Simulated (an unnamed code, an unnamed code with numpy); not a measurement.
## RbH: Seebeck coefficient, 600 K against p-type doping, fitted and tested on a withheld row

The database entry behind the starting cell differs from later determinations by our own check (0.1 to 0.3 % short, probably kX units), so it need not match the best structure at ambient conditions.

System: RbH, 1 Rb and 1 H in the cell, space group Fm-3m. Cell as run: a = 4.092, b = 4.092, c = 4.092 Å, angles 60.0, 60.0, 60.0°, 2 atoms. From the study “Band extrema and thermoelectric coefficients of RbH”.

Method: DFT LDA, scalar-relativistic, plane waves, norm-conserving pseudopotentials (unnamed code). Settings shared by all rows: cutoff 1006.82 eV. Semilocal functionals usually give gaps that are too small, and light masses that are too light along with them. Spin–orbit coupling is left out, which can shift and split bands of the heavier elements.

Boltzmann transport in rigid bands with a constant relaxation time, without phonon drag. Mean of the diagonal.

The table, with one value held back:

| p-type doping (cm⁻³) | Seebeck coefficient, 600 K (μV/K) |
| --- | --- |
| 1.000e17 | ? |
| 1.000e18 | 695.4 |
| 3.000e18 | 600.8 |
| 1.000e19 | 497.3 |
| 3.000e19 | 403.4 |
| 1.000e20 | 302.2 |
| 3.000e20 | 214.6 |
| 1.000e21 | 131.7 |

**Question.** Fit the rows given and predict the Seebeck coefficient, 600 K at p-type doping = 1.000e17 cm⁻³.

**Law.** For a non-degenerate semiconductor the Seebeck coefficient moves by (k/e) ln 10 = 198 μV/K for each decade of carriers, a straight line in log10 n. Only rows with |S| over 200 μV/K (a picked bound, near the onset of degeneracy) and past any maximum of |S| are used. In symbols, S = c0 + c1 log10 n, with Seebeck coefficient, 600 K in μV/K.

**Fit.** Least squares on 6 rows: the means are 19.2385 for log10 n and 452.283 for the value; the sums about the means are Sxx = 4.34129 and Sxy = -845.25. So c1 = Sxy/Sxx = -194.7 and c0 = 452.283 − c1 × 19.2385 = 4198.02.

| p-type doping (cm⁻³) | log10 n | computed | fit | computed − fit |
| --- | --- | --- | --- | --- |
| 1.000e18 | 18 | 695.4 | 693.42 | 1.98 |
| 3.000e18 | 18.477 | 600.8 | 600.55 | 0.25 |
| 1.000e19 | 19 | 497.3 | 498.72 | -1.42 |
| 3.000e19 | 19.477 | 403.4 | 405.85 | -2.45 |
| 1.000e20 | 20 | 302.2 | 304.02 | -1.82 |
| 3.000e20 | 20.477 | 214.6 | 211.15 | 3.45 |

The slope is -195 μV/K a decade, 98 % of the non-degenerate 198.

**Prediction.** At p-type doping = 1.000e17 cm⁻³, log10 n = 17, so the law predicts 888.12 μV/K. The computed value is 893.8 μV/K, 5.68 above the prediction (0.6 % of it). The row lies beyond the fitted rows, so this is an extrapolation. The miss is 2.7 times the rms residual of the fit, 2.13.

Measured cost of this study's runs, whether or not they are used above (unnamed code, LDA, RbH, 2 atoms, cutoff 1006.8 eV), all on 4 threads of Intel Xeon at 2.50GHz (Skylake/Cascade Lake), shared host:

| run | k-mesh | dense mesh | runs | wall time |
| --- | --- | --- | --- | --- |
| SCF | 6×6×6 | – | 1 | 1.6 s |
| cell relaxation | 8×8×8 | – | 3 | 4.7 to 12 s each |
| SCF, dense-mesh levels and bands, from a saved state | 8×8×8 | 14×14×14 | 1 | 7.1 s |
| SCF and states at listed k-points, from a saved state | 8×8×8 | – | 1 | 5.4 s |

Each time is that of one step. Some steps read the files of earlier runs, which need not all be listed here.

[Hosts, paths, dates, database ids (printed as entryN), source tags and the programs' standing remarks are cut or masked in the printed files.]
